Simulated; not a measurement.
# V_O-Zr_Si (0) in a 72-atom cell of SiO2 (P3_121), part 2 of 2

Wanted: the geometry of V_O-Zr_Si at charge 0 in SiO2 (P3_121), and the states that it brings. We take a cell of 72 host atoms with 1 site emptied and Zr put on another atom's site.

Plane-wave PAW DFT, r2SCAN; relaxation and single points of a defect supercell.

So far: The starting structure; Relaxing the atoms, r2SCAN.

### 2. Relaxing the atoms, r2SCAN (continued)

Level of this step: plane-wave PAW DFT, r2SCAN; relaxation of all atoms of a defect supercell; PAW set soft_1.

Step by step:

| step | energy less that of the first step (eV) | largest force component (eV/Å) |
| --- | --- | --- |
| 1 | 0.0000 | 15.4786 |
| 2 | -7.1341 | 5.4596 |
| 3 | -9.2812 | 0.9775 |
| 4 | -9.7983 | 0.6474 |
| 5 | -9.8339 | 0.2976 |
| 6 | -9.8591 | 0.1826 |
| 7 | -9.8484 | 0.3675 |
| 8 | -9.8652 | 0.0405 |
| 9 | -9.8670 | 0.0426 |
| 10 | -9.8686 | 0.2043 |
| 11 | -9.8717 | 0.0604 |
| 12 | -9.8590 | 0.1445 |
| 13 | -9.8756 | 0.0333 |
| 14 | -9.8656 | 0.2684 |
| 15 | -9.8773 | 0.0810 |
| 16 | -9.8774 | 0.0472 |
| 17 | -9.8741 | 0.1769 |
| 18 | -9.8777 | 0.1108 |
| 19 | -9.8782 | 0.0127 |
| 20 | -9.8782 | 0.0127 |

Relaxation steps 7, 12, 14, 17 were tried and not accepted.

The atoms that moved most (Å, from the sites as typed, ahead of the random displacement, the mean shift of all atoms taken out):

| atom | dx | dy | dz | length |
| --- | --- | --- | --- | --- |
| Zr10 | -0.013 | 0.449 | -0.015 | 0.449 |
| O9 | 0.390 | 0.171 | 0.038 | 0.428 |
| O4 | 0.013 | 0.035 | -0.274 | 0.277 |
| O39 | 0.224 | -0.029 | -0.114 | 0.253 |
| O15 | -0.024 | 0.104 | 0.226 | 0.250 |
| O14 | -0.150 | 0.044 | 0.133 | 0.206 |
| Si37 | 0.186 | 0.014 | -0.022 | 0.187 |
| O6 | -0.148 | -0.005 | -0.110 | 0.185 |

The largest force component ends at 0.0127 eV/Å, within the tolerance of 0.02 eV/Å. The energy fell by 9.88 eV, counted from the randomly displaced start.

Neighbours of the ideal centre at the end:

| atom | distance (Å) |
| --- | --- |
| Zr10 | 0.486 |
| O15 | 2.035 |
| O4 | 2.230 |
| O9 | 2.326 |
| Si29 | 2.453 |
| O14 | 3.214 |
| O44 | 3.230 |
| O25 | 3.284 |
| O34 | 3.298 |
| Si2 | 3.309 |

### 3. Single point on the relaxed structure

The relaxed structure is kept and the sampling changed to a 2×2×2 shifted mesh. This run also reports how far each state near the gap is spread, and the spin density at the nuclei.

The sampling is now a 2×2×2 shifted mesh.

The input, q0_M2.point/input.yaml:

```yaml
crystal:
  checkpoint: "../q0_M2.relax.run"
  host: checkpoint
basis:
  ecutwfc: 500
  xc_grid: 2
hamiltonian:
  xc: r2scan
  pseudopotentials: { kind: paw, paw: { folder: soft_1 } }
kpoints:
  mp_grid: { grid: [2, 2, 2], shift: [0.5, 0.5, 0.5] }
magnetization:
  spin_polarized: true
  initial_magnetization: 2
  spin_locking: { lock_magnetization: hard }
scf:
  occupations: { method: fermi_dirac, width: 0.01 }
  max_iter: 60
output:
  forces: true
  eigenvalues: true
  charged_corrections:
    epsilon: [2.49, 2.49, 2.52]
    static_epsilon: [4.64, 4.64, 4.86]
    defect_position: [0.279454, 0.346713, 0.529479]
  eigenstates: { localisation: true }
  populations: true
  efg: {}
  band_densities: [{ bands: [v1, v1] }, { bands: [c1, c1] }]
  write_density: true
  write_potential: true
  volumetric_format: npy
  elf: true
checkpoint:
  read: "../q0_M2.relax.run"
  write: "../q0_M2.point.run"
  compress: false
  write_wavefunctions: false
  write_every: 100000
```

Launch:

```console
$ dft run input.yaml --threads 8 --pin off --max-ram 15073MiB --backend cpu --events-out ev --progress --plain --runs-dir out
```

Numbers of over 12 decimals in the logs are rounded to 6 here.

Log:

```text
[...]
crystal.checkpoint: the structure is that of <dir>, a `relax` run, at its step 20: its result, under r2scan at a charge of 0 e; 71 atoms read, 0 with a starting moment; crystal.structure_sha256 for this input is
Zr: output.efg is read without spin–orbit coupling, which moves field gradients at and beside such atoms by some per cent and up to a factor of two; PAW files take it under magnetization.noncollinear and magnetization.spin_orbit
[...]
Crystal: 71 atoms, lattice volume = 908.797 Å³
Basis set: ecut = 500 eV, 23025 PW (Γ), exchange–correlation on 144×144×160 points (8 copies of the dense FFT grid, shifted against one another)
Bands: 265, of which v1, the nominal top of the filled ones, is band 193 counted from 1 (192 counted from 0)
Symmetry: 1 space group operations
[...]
k-points: 4 of 8 (time reversal used)
[...]
Stability of the state it starts from, as read at its close in the collinear treatment: not read, because the mixer in use, unlike msr1, does not test its closes by its own steps (another_mixer); its run was given moments
Starting moments: Σ|m| = 2 μB on 71 of 71 sites; this step starts from the density that it was given
[...]
SCF iter   6: F=-45704.699318 eV  HF=-45704.699318 eV  |F-HF|=1.56e-9  |Δ(HF+E_count)|=   4.37e-8  Δρ=1.09e-6 (↑1.09e-6 ↓9.23e-7)  dr2=2.64e-8  dr2_τ=2.57e-10  dr2_m=9.69e-10  M=2.000 μB ∫|m|=2.081 μB  ethr=2.59e-11  ⟨swp⟩=12.9  Hψ=14637  notcnv=0
SCF 1 converged in 6 iterations: F = -45704.699318 eV  dr2 = 2.64e-8
[...]
this state was not tested for a lower state beside it, because the mixer in use, unlike msr1, does not test its closes by its own steps (another_mixer; see scf.mixing.algorithm and scf.lower_state_search)
SCF converged after 6 iterations
Magnetization: 2.0000 μB (194.0000 up, 192.0000 down)
Absolute magnetization: 2.0864 μB (∫|ρ↑−ρ↓|, with the PAW one-centre terms)
[...]
Per-site moments (μB) at R_I (Å): [(1.5942619547186812e-5, 0.665046), (0.000389086, 0.658360), (7.616696925018185e-6, 0.664587), [... 68 left out ...]
Free energy (F): -45704.699318 eV
[...]
Internal energy: -45704.699318 eV  (E = F + TS)
E sigma→0 (E₀):  -45704.699318 eV
Fermi energy:    6.533343 (↑ 7.595641, ↓ 4.248714) eV
[...]
--- Forces (eV/Å), atoms counted from 1 ---
  atom   1  Si    -0.00025332    -0.00346412    -0.00172278
  atom   2  Si     0.00382892    -0.00392577     0.00055304
  [... 1 atom left out ...]
  atom   4  O      0.00355782    -0.00397896     0.00949261
  [... 4 atoms left out ...]
  atom   9  O     -0.00615566    -0.00001204     0.00136770
  atom  10  Zr     0.00492344    -0.01506620    -0.00427228
  [... 3 atoms left out ...]
  atom  14  O     -0.00087994     0.01419138    -0.00573151
  atom  15  O     -0.00638321     0.00673181    -0.00899625
  [... 9 atoms left out ...]
  atom  25  O      0.00624616     0.00349399     0.00036823
  [... 3 atoms left out ...]
  atom  29  Si    -0.00187220    -0.00016009     0.00816356
  [... 4 atoms left out ...]
  atom  34  O      0.00276598    -0.00872660    -0.00909447
  [... 9 atoms left out ...]
  atom  44  O     -0.00121402    -0.00008300     0.00213390
  [... 27 atoms left out ...]
  max |Σ_I F_I| component: 1.21e-3 eV/Å
--- PAW observables at the nuclei: V_zz in 10²¹ V/m², potentials from the cell's mean, atoms counted from 1 ---
  [... 2 lines on atoms farther from the defect left out ...]
  atom   2  Si V_zz =    -1.432053   η = 0.2479   by run symmetry: allowed
            electrostatic potential = -1354.629847 V   contact ρ = 12845.724374 e/Å³   contact ρ_s (e/Å³): all electrons +0.017557, valence +0.017659
  [... 2 lines on atoms farther from the defect left out ...]
  atom   4  O  V_zz =    +4.709028   η = 0.3790   by run symmetry: allowed
[...]
atom   9  O  V_zz =    +4.900858   η = 0.3319   by run symmetry: allowed
[...]
atom  10  Zr V_zz =    -9.053793   η = 0.7581   by run symmetry: allowed
[...]
atom  14  O  V_zz =    +8.545706   η = 0.1836   by run symmetry: allowed
[...]
atom  15  O  V_zz =    +5.851373   η = 0.3784   by run symmetry: allowed
[...]
atom  25  O  V_zz =    +8.862088   η = 0.3867   by run symmetry: allowed
[...]
atom  29  Si V_zz =    +1.964841   η = 0.9063   by run symmetry: allowed
[...]
atom  34  O  V_zz =    +8.909113   η = 0.0852   by run symmetry: allowed
[...]
atom  44  O  V_zz =    +8.297128   η = 0.3885   by run symmetry: allowed
[...]
--- Band table (eV; the first three rows and the last of 8) ---
[...]
[... further k-points left out ...]
--- Löwdin populations: 71 sites ---
  site symbol       q [e]    m [muB]
     0     Si      2.1988     0.0002
     1     Si      2.2439     0.0067
  [... 1 atom left out ...]
     3      O      6.7313    -0.0007
  [... 4 atoms left out ...]
     8      O      6.7404     0.0211
     9     Zr     10.7032     0.9830
  [... 3 atoms left out ...]
    13      O      6.7640     0.0796
    14      O      6.7750     0.0393
  [... 9 atoms left out ...]
    24      O      6.7950     0.0069
  [... 3 atoms left out ...]
    28     Si      2.5729     0.5226
  [... 4 atoms left out ...]
    33      O      6.7701     0.0565
  [... 9 atoms left out ...]
    43      O      6.7989     0.0038
  [... 27 atoms left out ...]
  spilling = 0.013393 (of n_electrons = 386.000000)
--- Band densities, each state counted as filled ---
  window                                       electrons  max residual (eV)  cut levels
  bands: [v1, v1]                    1.000000 + 1.000000             4.5e-4           0
  bands: [c1, c1]                    1.000000 + 1.000000             8.5e-5           0
```

Elapsed: 2.2 min, on 8 threads of Arm Neoverse V2, shared host; peak memory 10 GiB.

The column dr2 measures how far the density is from self-consistency, as an energy; F and HF (Harris–Foulkes) agree once it is small.

Under r2SCAN at a 2×2×2 shifted mesh the largest force component on this structure is 0.02 eV/Å.

From eigenstates.tsv, first k-point; energies on the run's zero. The participation number counts the atoms that a state is spread over, of 71; bands count from 0.

| spin | band | energy (eV) | occupation | participation | largest share on | share |
| --- | --- | --- | --- | --- | --- | --- |
| down | 186 | 2.033 | 1.00 | 37.0 | O7 | 0.06 |
| down | 187 | 2.074 | 1.00 | 38.2 | O4 | 0.05 |
| down | 188 | 2.115 | 1.00 | 25.1 | O32 | 0.11 |
| down | 189 | 2.176 | 1.00 | 27.4 | O9 | 0.07 |
| down | 190 | 2.360 | 1.00 | 5.9 | O15 | 0.36 |
| down | 191 | 2.473 | 1.00 | 3.2 | O15 | 0.53 |
| down | 192 | 6.021 | 0.00 | 3.9 | Si29 | 0.43 |
| down | 193 | 8.832 | 0.00 | 2.7 | Zr10 | 0.60 |
| down | 194 | 9.020 | 0.00 | 3.5 | Zr10 | 0.52 |
| down | 195 | 9.508 | 0.00 | 4.2 | Zr10 | 0.48 |
| down | 196 | 9.738 | 0.00 | 10.7 | Zr10 | 0.29 |
| up | 188 | 2.101 | 1.00 | 29.1 | O32 | 0.09 |
| up | 189 | 2.165 | 1.00 | 28.8 | O16 | 0.06 |
| up | 190 | 2.281 | 1.00 | 8.7 | O15 | 0.27 |
| up | 191 | 2.435 | 1.00 | 3.8 | O15 | 0.48 |
| up | 192 | 3.338 | 1.00 | 5.0 | Si29 | 0.37 |
| up | 193 | 7.050 | 1.00 | 2.7 | Zr10 | 0.59 |
| up | 194 | 8.137 | 0.00 | 2.9 | Zr10 | 0.58 |
| up | 195 | 9.104 | 0.00 | 2.6 | Zr10 | 0.61 |
| up | 196 | 9.462 | 0.00 | 5.4 | Zr10 | 0.41 |
| up | 197 | 9.581 | 0.00 | 5.4 | Zr10 | 0.41 |
| up | 198 | 9.915 | 0.00 | 15.7 | Zr10 | 0.23 |

Under r2SCAN at the first k-point of a 2×2×2 shifted mesh, the highest filled state is spin up, spread over 3 of 71 atoms, and the lowest empty one, 1.03 eV below it, is spin down, spread over 4 of 71 atoms.

Valence electrons by atom (Löwdin), nearest atoms first, with the excess over far atoms of the same element, which can also hold differences between inequivalent host sites (the log counts sites from 0):

| atom | distance from the centre (Å) | electrons | excess |
| --- | --- | --- | --- |
| Zr10 | 0.49 | 10.703 | - |
| O15 | 2.03 | 6.775 | -0.016 |
| O4 | 2.23 | 6.731 | -0.060 |
| O9 | 2.33 | 6.740 | -0.050 |
| Si29 | 2.45 | 2.573 | 0.373 |
| O14 | 3.21 | 6.764 | -0.027 |
| O44 | 3.23 | 6.799 | 0.008 |
| O25 | 3.28 | 6.795 | 0.004 |

The largest moments in the atoms' spheres: Zr10 0.28, O14 0.07, Si29 0.07, O33 0.07, O34 0.05, O15 0.03 μB.

Contact couplings A = (2/3) μ0 ge μB gN μN ρs / (2S h), for each element's most abundant magnetic isotope:

| atom | isotope | distance from the centre (Å) | contact spin density (e/Å³) | A (MHz) |
| --- | --- | --- | --- | --- |
| Si29 | 29Si | 2.45 | 4.87 | -320.8 |
| Zr10 | 91Zr | 0.49 | 4.05 | -125.2 |
| O34 | 17O | 3.30 | 0.785 | -35.2 |
| O14 | 17O | 3.21 | 0.656 | -29.5 |
| O33 | 17O | 3.40 | 0.471 | -21.1 |
| O25 | 17O | 3.28 | 0.279 | -12.5 |
| Si64 | 29Si | 4.69 | 0.108 | -7.1 |
| O57 | 17O | 3.76 | 0.125 | -5.6 |
| O15 | 17O | 2.03 | 0.119 | -5.3 |
| Si12 | 29Si | 3.51 | 0.0636 | -4.2 |

Spin density in the bc plane at fractional x = 0.279, through the centre, with atoms of Si and O and Zr within 0.45 Å of it.

Ten even steps from '_' (0.00 e/Å³) to '@' (0.27 e/Å³), each cell a mean:
```
________________________________________________________
________________________________________________________
________________________________________________________
________________________________________________________
________________________________________________________
________________________________________________________
______________________....______________________________
__________________..::--++==..__________________________
________________..::--++%%@@**::________________________
________________::++++++##%%**--________________________
____________....--##----++++==::________________________
__________::%%@@----::++++==::..________________________
__________::++**====::++==--....________________________
______________::**++__........__________________________
________________....____________________________________
________________________________________________________
________________________________________________________
________________________________________________________
________________________________________________________
________________________________________________________
________________________________________________________
________________________________________________________
________________________________________________________
________________________________________________________
```
Columns run along b (9.8 Å), rows up along c (10.8 Å). Atoms in or near the plane, at fractional coordinates: Si at (0.27, 0.00), Si at (0.01, 0.17), O at (0.43, 0.06), Zr at (0.32, 0.50), Si at (0.00, 0.67), Si at (0.77, 0.00), Si at (0.50, 0.17), O at (0.93, 0.06), Si at (0.77, 0.50), O at (0.93, 0.56).

ELF in the bc plane at fractional x = 0.279, through the centre, with atoms of Si and O and Zr within 0.45 Å of it. It is the smooth field of the valence electrons, not physical close to the nuclei.

Values, 13 rows by 16 columns, each cell a mean:
```
0.09 0.02 0.09 0.16 0.15 0.18 0.34 0.36 0.11 0.02 0.10 0.19 0.15 0.17 0.33 0.33
0.35 0.19 0.04 0.06 0.14 0.15 0.03 0.11 0.29 0.17 0.04 0.07 0.12 0.12 0.03 0.16
0.78 0.60 0.11 0.02 0.03 0.03 0.05 0.48 0.77 0.65 0.16 0.02 0.03 0.02 0.07 0.55
0.60 0.38 0.27 0.36 0.16 0.06 0.23 0.41 0.62 0.48 0.18 0.16 0.05 0.01 0.07 0.34
0.24 0.42 0.76 0.79 0.41 0.27 0.73 0.84 0.43 0.38 0.70 0.71 0.26 0.25 0.59 0.60
0.54 0.24 0.56 0.48 0.44 0.62 0.37 0.68 0.66 0.35 0.63 0.68 0.28 0.64 0.65 0.69
0.35 0.03 0.07 0.41 0.68 0.54 0.65 0.58 0.47 0.07 0.14 0.20 0.18 0.34 0.67 0.71
0.06 0.03 0.02 0.07 0.33 0.44 0.18 0.18 0.17 0.05 0.07 0.15 0.15 0.14 0.08 0.07
0.60 0.44 0.07 0.07 0.23 0.15 0.05 0.43 0.71 0.54 0.11 0.03 0.06 0.06 0.03 0.29
0.74 0.61 0.13 0.03 0.04 0.03 0.08 0.58 0.82 0.69 0.18 0.02 0.01 0.01 0.05 0.41
0.25 0.30 0.49 0.52 0.16 0.07 0.26 0.31 0.34 0.32 0.44 0.50 0.17 0.08 0.27 0.27
0.38 0.51 0.79 0.80 0.35 0.47 0.71 0.76 0.39 0.46 0.78 0.79 0.34 0.48 0.71 0.77
0.42 0.16 0.48 0.47 0.25 0.62 0.71 0.76 0.45 0.13 0.42 0.44 0.23 0.60 0.72 0.76
```
Columns run along b (9.8 Å), rows up along c (10.8 Å). Atoms in or near the plane, at fractional coordinates: Si at (0.27, 0.00), Si at (0.01, 0.17), O at (0.43, 0.06), Zr at (0.32, 0.50), Si at (0.00, 0.67), Si at (0.77, 0.00), Si at (0.50, 0.17), O at (0.93, 0.06), Si at (0.77, 0.50), O at (0.93, 0.56).

Electrostatic potential energy in the bc plane at fractional x = 0.279, through the centre, with atoms of Si and O and Zr within 0.45 Å of it. With pseudopotentials it is smooth inside the atoms' cores, unlike the true potential.

Ten even steps from '_' (-34 eV) to '@' (10 eV), each cell a mean:
```
@@@@@@@@%%++..::....**%%@@@@@@@@@@@@%%**........**%%@@@@
@@@@@@@@@@%%++----**%%@@@@@@@@@@@@@@@@%%**==--**%%@@@@@@
@@@@@@@@@@@@%%%%%%%%@@@@@@@@@@@@@@@@@@@@%%%%%%%%@@@@@@@@
@@@@@@@@@@@@@@@@@@@@@@@@@@@@@@@@@@@@@@@@@@@@@@@@@@@@@@@@
%%%%@@@@@@@@@@@@@@@@@@@@@@@@%%%%@@@@@@@@@@@@@@@@@@@@@@@@
****%%@@@@@@@@@@@@@@@@@@%%%%****##%%@@@@@@@@@@@@@@@@@@%%
::::==##@@@@@@@@@@@@@@@@##++::::==##%%@@@@@@@@@@@@@@##++
____..**%%%%@@@@@@@@@@%%##::____..**%%@@@@@@@@@@@@%%**::
..__--##++==##@@@@%%%%%%##++....==######%%@@@@@@@@##**--
++**##%%##**####**++##%%%%####**##%%****########++..__::
%%@@@@@@@@%%**::____..++%%%%@@@@@@@@%%##--....--::____..
@@@@@@@@@@%%--________--##@@@@@@@@@@%%++..--==__==----**
@@@@@@@@@@%%==________--##@@@@@@@@@@%%**........**%%@@@@
@@@@@@@@@@%%##--....--**%%@@@@@@@@@@@@%%**====**%%@@@@@@
@@@@@@@@@@@@%%%%####%%%%@@@@@@@@@@@@@@@@@@%%%%%%@@@@@@@@
@@@@@@@@@@@@@@@@@@@@@@@@@@@@@@@@@@@@@@@@@@@@@@@@@@@@@@@@
@@@@@@@@@@@@@@@@@@@@@@@@@@@@****%%@@@@@@@@@@@@@@@@@@@@@@
####%%@@@@@@@@@@@@@@@@@@@@%%====##@@@@@@@@@@@@@@@@@@%%%%
....==##@@@@@@@@@@@@@@@@##++::--++%%@@@@@@@@@@@@@@%%##==
......**%%@@@@@@@@@@@@%%**::____::##%%@@@@@@@@@@@@%%++..
____::**++++%%@@@@@@@@##**::____--##****%%@@@@@@@@##++::
++++####----**####%%++..__::++++####++==**######++..__::
%%%%@@@@##**--....--::____::%%%%@@@@%%**--....--::____::
@@@@@@@@%%++..====__==----**@@@@@@@@%%++..====__==----##
```
Columns run along b (9.8 Å; values clipped at the 3rd and 97th percentile), rows up along c (10.8 Å). Atoms in or near the plane, at fractional coordinates: Si at (0.27, 0.00), Si at (0.01, 0.17), O at (0.43, 0.06), Zr at (0.32, 0.50), Si at (0.00, 0.67), Si at (0.77, 0.00), Si at (0.50, 0.17), O at (0.93, 0.06), Si at (0.77, 0.50), O at (0.93, 0.56).

### 4. Results

| Quantity | Value |
| --- | --- |
| charge | 0 |
| total moment | 2.00 μB, locked in the input |
| energy over the lowest state of this charge, uncorrected | 2.59 eV |
| energy gained in the first finished relaxation of this state as set up | 9.88 eV, from the randomly displaced start |
| largest displacement from the ideal sites | 0.45 Å |
| atoms nearest to the centre | Zr 0.49, O 2.03, O 2.23, O 2.33, Si 2.45, O 3.21, O 3.23 Å |
| highest filled state at the first k-point | spin up, spread over 3 of 71 atoms |
| lowest empty state at the first k-point | 1.03 eV below it, spin down, spread over 4 of 71 atoms |
| largest contact hyperfine coupling | -321 MHz (29Si, Si29) |

**Reading.** At charge 0 the cell relaxes by 9.88 eV from its start (a figure that depends in part on that start) in its first finished relaxation; after the last one (r2SCAN) atoms stand up to 0.45 Å from the ideal sites; at the first k-point the highest filled state is spread over 3 of 71 atoms and the lowest empty one lies 1.03 eV below it. Another run of this charge, with another spin or start, lies 2.59 eV lower under r2SCAN at a 2×2×2 shifted mesh, so this is not the ground state. The energy fell by 9.878 eV from the randomly displaced start; against the sites as typed, Zr10 ends farthest off, by 0.45 Å, once the mean shift is taken out. Limits: r2SCAN makes the gap too small and tends to spread out bound carriers.

[Logs are printed without paths, hosts, clocks, repeated set-up lines and the standing remarks that a program may print on its own settings, such as how far it seeks lower states.]

[Hosts, paths, dates, database ids (printed as entryN), source tags and the programs' standing remarks are cut or masked in the printed files.]

[A defect's name tells the site on which it was built; relaxed atoms can leave that site.]

[For some hosts the program warned that the k-mesh of the response run may be too coarse for force constants and the static dielectric constant; such warnings are not shown here.]
